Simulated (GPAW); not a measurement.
**Dielectric function and optical constants of ZnO (zincite)**

Aim: the dielectric function of ZnO (zincite), and the optical constants that follow from it.

Calculated with GPAW 26.7.0; DFT, PBE, plane-wave PAW (GPAW data sets), scalar-relativistic, RPA, optical limit.

### Step 1. The starting structure

It takes space group P6_3mc (No. 186, hexagonal). Conventional cell: a = 3.249 Å, b = 3.249 Å, c = 5.206 Å, α = 90.00°, β = 90.00°, γ = 120.00°. Nearest to Zn lie 4 O at 1.97 to 1.98 Å. O has 4 Zn at 1.97 to 1.98 Å nearest. Farther neighbours and most contacts between anions are not listed.

Structure file:

```xyz
4
Lattice="3.2493 0.0000 0.0000 -1.6247 2.8140 0.0000 0.0000 0.0000 5.2057" Properties=species:S:1:pos:R:3 pbc="T T T"
Zn    1.6247    0.9380    0.0000
Zn    0.0000    1.8760    2.6029
O     0.0000    1.8760    4.5759
O     1.6247    0.9380    1.9730
```

### Step 2. Bands for the response

The response needs many more empty bands than the density does.

This step: DFT, PBE, plane-wave PAW (GPAW data sets), scalar-relativistic, bands at fixed density (GPAW 26.7.0).

The input, nscf.py:

```python
from ase.dft.bandgap import bandgap
from gpaw import GPAW, FermiDirac

calc = GPAW('gs.gpw').fixed_density(kpts={'size': (12, 12, 6), 'gamma': True}, nbands=52, convergence={'bands': 46},
                                    occupations=FermiDirac(0.001), txt='nscf.txt')
print('gap (eV)', bandgap(calc, output=None)[0])
print('direct gap (eV)', bandgap(calc, direct=True, output=None)[0])
print('top band over the Fermi level (eV)', min(calc.get_eigenvalues(kpt=k)[45] for k in range(len(calc.get_ibz_k_points()))) - calc.get_fermi_level())
calc.write('full.gpw', mode='all')
```

Launch:

```
$ OMP_NUM_THREADS=1 python nscf.py
```

Numbers of over 12 decimals in the logs are rounded to 6 here.

The log of the run:

```text
Diagonalizing LCAO Hamiltonian
Converting LCAO to pw mode
convergence criteria:
- Maximum integral of absolute [eigenst]ate change: 4e-08 eV^2 / valence electron
maximum number of iterations: 150

SCF iterations
|iter     |      energy | eigst |  dens |
|iter:   1||             | +3.73 |       |
|iter:   2||             | +2.61 |       |
|iter:   3||             | +1.96 |       |
|iter:   4||             | +1.14 |       |
|iter:   5||             | +0.33 |       |
|iter:   6||             | -0.47 |       |
|iter:   7||             | -1.21 |       |
|iter:   8||             | -1.95 |       |
|iter:   9||             | -2.66 |       |
|iter:  10||             | -3.38 |       |
|iter:  11||             | -4.05 |       |
|iter:  12||             | -4.74 |       |
|iter:  13||             | -5.39 |       |
|iter:  14||             | -6.05 |       |
|iter:  15||             | -6.69 |       |
|iter:  16||             | -7.32 |       |
|iter:  17||             | -7.81c|       |
SCF steps: 17
  __  _  _
 | _ |_)|_||  |
 |__||  | ||/\| - 26.7.0

Versions:
  Python: 3.12.14
  ASE:    3.29.0
  Numpy:  2.5.5
  Scipy:  1.18.1
  Libxc:  7.0.0

Input parameters:
  mode=PW(ecut=550.0),
  convergence={'bands': 46},
  gpts=array([18, 18, 30]),
  kpts=MonkhorstPack(size=(12, 12, 6), gamma=True),
  maxiter=150,
  nbands=52,
  occupations=Occupations(name='fermi-dirac', width=0.001, fixmagmom=False),
  parallel={},
  xc=XC(name='PBE')

--- standard output ---
gap (eV) 0.783747
direct gap (eV) 0.783747
top band over the Fermi level (eV) 33.021477
```

Run time: 3.7 min. Hardware: 1 thread of Arm Neoverse V1, shared host; peak memory 0.3 GiB.

Read-outs, printed or worked out from the files:

| Quantity | Value |
| --- | --- |
| gap on the k-mesh | 0.7837 eV |
| direct gap on the mesh | 0.7837 eV |

### Step 3. Dielectric function, RPA

Local fields let the induced charge screen the field inside the cell, which as a rule lowers ε, most along directions where the density is uneven.

This step: DFT, PBE, plane-wave PAW (GPAW data sets), scalar-relativistic, RPA, optical limit (GPAW 26.7.0).

The input, df.py:

```python
from gpaw.response.df import DielectricFunction

df = DielectricFunction('full.gpw', frequencies={'type': 'nonlinear', 'domega0': 0.03, 'omega2': 8},
                        ecut=50,
                        eta=0.12,
                        nbands=46,
                        txt='df.txt')
for direction in ['x', 'z']:
    df.get_dielectric_function(xc='RPA', direction=direction, filename=f'df_{direction}.csv')
```

Launch:

```
$ OMP_NUM_THREADS=1 python df.py
```

The log of the run:

```text
Using integrator: PointIntegrator
NonLinearFrequencyDescriptor(from 0.000 to 57.067 eV, 482 points)
Nonperiodic BCs:  [False False False]
Using integrator: PointIntegrator
NonLinearFrequencyDescriptor(from 0.000 to 57.067 eV, 482 points)
Nonperiodic BCs:  [False False False]

Calculating chi0 body with:
    Ground state adapter containing:
    Number of spins: 1
    Number of kpoints: 864
    Number of irreducible kpoints: 100
    Number of completely occupied states: 18
    Number of partially occupied states: 18

    Linear response parametrization:
    q_c: [0.0, 0.0, 0.0]
    Number of frequency points: 482
    Planewave cutoff: 50.0
    Number of bands: 46
    Number of planewaves: 37
    Broadening (eta): 0.12

Integrating chi0 body.

Symmetries of q_c:
    Direct symmetries (Uq -> q): 6
    Indirect symmetries (TUq -> q): 6
In total 12 allowed symmetries.

100 groups of equivalent kpoints. 88.425926% reduction.

Integral kind: spectral function

Calculating chi0 optical extensions with:
    Ground state adapter containing:
    Number of spins: 1
    Number of kpoints: 864
    Number of irreducible kpoints: 100
    Number of completely occupied states: 18
    Number of partially occupied states: 18

    Linear response parametrization:
    Number of frequency points: 482
    Planewave cutoff: 50.0
    Number of bands: 46
    Number of planewaves: 37
    Broadening (eta): 0.12
Integrating chi0 head and wings.

Symmetries of q_c:
    Direct symmetries (Uq -> q): 6
    Indirect symmetries (TUq -> q): 6
In total 12 allowed symmetries.

100 groups of equivalent kpoints. 88.425926% reduction.

Integral kind: spectral function wings
```

It took 28 s on 1 thread; peak memory 0.26 GiB.

This step gave:

```
electronic dielectric constant ε∞, mean over x, y and z (by symmetry where fewer were run) : 5.431
```

The Im ε has structure finer than the step of the table below, so its rows give means over 0.5 eV, whole bins alone (the curve runs from 0 to 14.0 eV). Peaks (eV: height): E ∥ x 0.78: 2.29, 1.45: 2.46, 1.91: 2.65, 3.59: 2.19, 6.99: 3.08, 10.59: 4.10, 11.94: 3.39; E ∥ z 1.49: 3.25, 6.12: 2.98, 6.99: 4.25, 10.81: 3.46, 11.94: 4.14, 12.83: 4.08, 13.69: 3.89.

Sum at mesh points, not converged in k; values under the direct gap are tails of Lorentzian lines. The Im ε by photon energy; means over each step:

| photon energy (eV) | E ∥ x | E ∥ z |
| --- | --- | --- |
| 0.5 | 0.619 | 0.378 |
| 1.0 | 1.16 | 1.26 |
| 1.5 | 1.72 | 1.98 |
| 2.0 | 1.86 | 1.65 |
| 2.5 | 1.59 | 1.98 |
| 3.0 | 1.53 | 1.44 |
| 3.5 | 1.72 | 2.01 |
| 4.0 | 1.33 | 1.33 |
| 4.5 | 1.75 | 2.02 |
| 5.0 | 1.60 | 1.64 |
| 5.5 | 1.83 | 1.67 |
| 6.0 | 2.38 | 2.63 |
| 6.5 | 2.51 | 2.27 |
| 7.0 | 2.70 | 3.53 |
| 7.5 | 2.24 | 2.22 |
| 8.0 | 1.98 | 2.15 |
| 8.5 | 1.99 | 2.40 |
| 9.0 | 2.08 | 2.36 |
| 9.5 | 2.70 | 2.33 |
| 10.0 | 3.55 | 2.04 |
| 10.5 | 3.93 | 2.82 |
| 11.0 | 3.53 | 3.08 |
| 11.5 | 2.97 | 2.83 |
| 12.0 | 3.21 | 3.79 |
| 12.5 | 2.95 | 3.68 |
| 13.0 | 2.91 | 3.65 |
| 13.5 | 2.91 | 3.56 |

The reflectivity at normal incidence has structure finer than the step of the table below, so its rows give means over 0.5 eV, whole bins alone (the curve runs from 0 to 14.0 eV). Peaks (eV: height): E ∥ x 0.72: 19.2, 1.35: 18.3, 1.88: 17.1, 2.51: 14.6, 6.99: 16.1, 10.59: 21.4, 12.02: 20.3; E ∥ z 0.78: 19.2, 1.42: 20.2, 2.55: 16.1, 3.55: 15.7, 6.07: 16.4, 6.99: 21.0, 10.88: 17.9.

Sum at mesh points, not converged in k. The reflectivity at normal incidence by photon energy; means over each step:

| photon energy (eV) | E ∥ x (%) | E ∥ z (%) |
| --- | --- | --- |
| 0.5 | 17.5 | 17.3 |
| 1.0 | 15.0 | 16.1 |
| 1.5 | 15.7 | 16.2 |
| 2.0 | 13.9 | 14.7 |
| 2.5 | 13.4 | 14.3 |
| 3.0 | 11.7 | 11.7 |
| 3.5 | 12.9 | 13.9 |
| 4.0 | 11.0 | 10.5 |
| 4.5 | 12.8 | 14.3 |
| 5.0 | 11.6 | 11.5 |
| 5.5 | 13.1 | 12.6 |
| 6.0 | 14.4 | 15.4 |
| 6.5 | 14.1 | 13.8 |
| 7.0 | 14.5 | 18.7 |
| 7.5 | 12.0 | 11.7 |
| 8.0 | 10.9 | 11.8 |
| 8.5 | 11.2 | 12.6 |
| 9.0 | 12.2 | 12.5 |
| 9.5 | 15.0 | 12.2 |
| 10.0 | 18.2 | 11.0 |
| 10.5 | 20.4 | 15.1 |
| 11.0 | 20.4 | 16.3 |
| 11.5 | 17.4 | 14.8 |
| 12.0 | 19.4 | 20.0 |
| 12.5 | 18.5 | 21.0 |
| 13.0 | 20.0 | 23.8 |
| 13.5 | 20.2 | 24.4 |

The Im ε, E ∥ x has structure finer than the step of the table below, so its rows give means over 0.5 eV, whole bins alone (the curve runs from 0 to 14.0 eV). Peaks (eV: height): without local fields 0.78: 2.27, 1.45: 2.41, 1.91: 2.59, 3.59: 2.13, 6.99: 3.26, 10.59: 4.71, 11.94: 3.92; with local fields 0.78: 2.29, 1.45: 2.46, 1.91: 2.65, 3.59: 2.19, 6.99: 3.08, 10.59: 4.10, 11.94: 3.39.

Sum at mesh points, not converged in k; values under the direct gap are tails of Lorentzian lines. Im ε, E ∥ x against photon energy; means over each step:

| photon energy (eV) | without local fields | with local fields |
| --- | --- | --- |
| 0.5 | 0.613 | 0.619 |
| 1.0 | 1.14 | 1.16 |
| 1.5 | 1.69 | 1.72 |
| 2.0 | 1.81 | 1.86 |
| 2.5 | 1.54 | 1.59 |
| 3.0 | 1.48 | 1.53 |
| 3.5 | 1.67 | 1.72 |
| 4.0 | 1.30 | 1.33 |
| 4.5 | 1.71 | 1.75 |
| 5.0 | 1.58 | 1.60 |
| 5.5 | 1.82 | 1.83 |
| 6.0 | 2.40 | 2.38 |
| 6.5 | 2.56 | 2.51 |
| 7.0 | 2.85 | 2.70 |
| 7.5 | 2.41 | 2.24 |
| 8.0 | 2.20 | 1.98 |
| 8.5 | 2.26 | 1.99 |
| 9.0 | 2.47 | 2.08 |
| 9.5 | 3.22 | 2.70 |
| 10.0 | 4.21 | 3.55 |
| 10.5 | 4.56 | 3.93 |
| 11.0 | 4.03 | 3.53 |
| 11.5 | 3.42 | 2.97 |
| 12.0 | 3.72 | 3.21 |
| 12.5 | 3.52 | 2.95 |
| 13.0 | 3.38 | 2.91 |
| 13.5 | 3.33 | 2.91 |

The loss function −Im 1/ε at q → 0 has structure finer than the step of the table below, so its rows give means over 0.5 eV, whole bins alone (the curve runs from 0 to 14.0 eV). Peaks (eV: height): E ∥ x 1.52: 0.0981, 1.99: 0.130, 2.98: 0.120, 3.68: 0.140, 7.21: 0.228, 7.73: 0.229, 13.25: 0.353; E ∥ z 3.68: 0.154, 4.79: 0.173, 6.23: 0.176, 7.27: 0.290, 9.62: 0.241, 11.18: 0.254, 13.25: 0.294.

Sum at mesh points, not converged in k; values under the direct gap are tails of Lorentzian lines. Table of loss function −Im 1/ε at q → 0 by energy loss; means over each step:

| energy loss (eV) | E ∥ x | E ∥ z |
| --- | --- | --- |
| 0.5 | 0.0164 | 0.0103 |
| 1.0 | 0.0461 | 0.0437 |
| 1.5 | 0.0673 | 0.0769 |
| 2.0 | 0.0946 | 0.0721 |
| 2.5 | 0.0828 | 0.0986 |
| 3.0 | 0.101 | 0.0949 |
| 3.5 | 0.101 | 0.109 |
| 4.0 | 0.0958 | 0.106 |
| 4.5 | 0.102 | 0.104 |
| 5.0 | 0.111 | 0.118 |
| 5.5 | 0.104 | 0.0996 |
| 6.0 | 0.129 | 0.134 |
| 6.5 | 0.152 | 0.132 |
| 7.0 | 0.184 | 0.181 |
| 7.5 | 0.204 | 0.244 |
| 8.0 | 0.190 | 0.186 |
| 8.5 | 0.173 | 0.214 |
| 9.0 | 0.153 | 0.208 |
| 9.5 | 0.149 | 0.236 |
| 10.0 | 0.165 | 0.202 |
| 10.5 | 0.200 | 0.173 |
| 11.0 | 0.258 | 0.236 |
| 11.5 | 0.292 | 0.221 |
| 12.0 | 0.285 | 0.206 |
| 12.5 | 0.313 | 0.247 |
| 13.0 | 0.334 | 0.270 |
| 13.5 | 0.334 | 0.279 |

At chosen wavelengths:

| wavelength (nm) | n x | k x | R (%) x | 1/α x | n z | k z | R (%) z | 1/α z |
| --- | --- | --- | --- | --- | --- | --- | --- | --- |
| 1064 | 2.30 | 0.158 | 15.6 | 537 nm | 2.31 | 0.164 | 15.9 | 515 nm |
| 633 | 2.03 | 0.610 | 15.0 | 83 nm | 2.19 | 0.445 | 15.5 | 113 nm |
| 532 | 2.05 | 0.274 | 12.5 | 155 nm | 2.06 | 0.382 | 13.4 | 111 nm |
| 405 | 1.85 | 0.381 | 10.5 | 85 nm | 1.90 | 0.297 | 10.6 | 109 nm |
| 365 | 2.06 | 0.347 | 13.1 | 84 nm | 2.07 | 0.417 | 13.7 | 70 nm |
| 308 | 1.90 | 0.293 | 10.5 | 84 nm | 1.78 | 0.356 | 9.4 | 69 nm |
| 248 | 1.85 | 0.399 | 10.7 | 50 nm | 1.93 | 0.341 | 11.2 | 58 nm |

Below the direct gap, k and the depth come from the tails of the Lorentzian lines, not from transitions.

Rows near the edge hang on the gap, which this functional as a rule makes too small, and phonon-assisted absorption is left out.

### Step 4. Summary of results

| Item | Value |
| --- | --- |
| electronic dielectric constant ε∞, mean over x, y and z (by symmetry where fewer were run) (RPA) | 5.43 |

In words: At this level (PBE, RPA) ZnO has a mean ε∞ = 5.43 and n = 2.28 at 1550 nm (E ∥ x). On the mesh the gap is 0.78 eV and the least direct gap 0.78 eV. Local fields change the static value along x from 5.55 to 5.43 (-2 %). The static values by axis are 5.43 (x), 5.44 (z). Excitons and phonon-assisted transitions are missing; PBE gaps are as a rule too small, which pulls the onset down and ε∞ up. In this version of GPAW the matrix elements of the optical limit are incomplete, which can lower ε − 1 by up to a tenth where first-row anions or d states rule, and shift it by more in d metals. The sum runs over mesh points 0.20 Å⁻¹ apart with no interpolation, so peaks are partly noise of the mesh; over so small a direct gap single mesh points weigh heavily, so ε∞, n and their changes from run to run can be far off.

[Machine, clock and banner lines and Python warnings are left out of the logs.]

[Logs are printed without paths, hosts, clocks, repeated set-up lines and the standing remarks that a program may print on its own settings, such as how far it seeks lower states.]

[Hosts, paths, dates, database ids (printed as entryN), source tags and the programs' standing remarks are cut or masked in the printed files.]
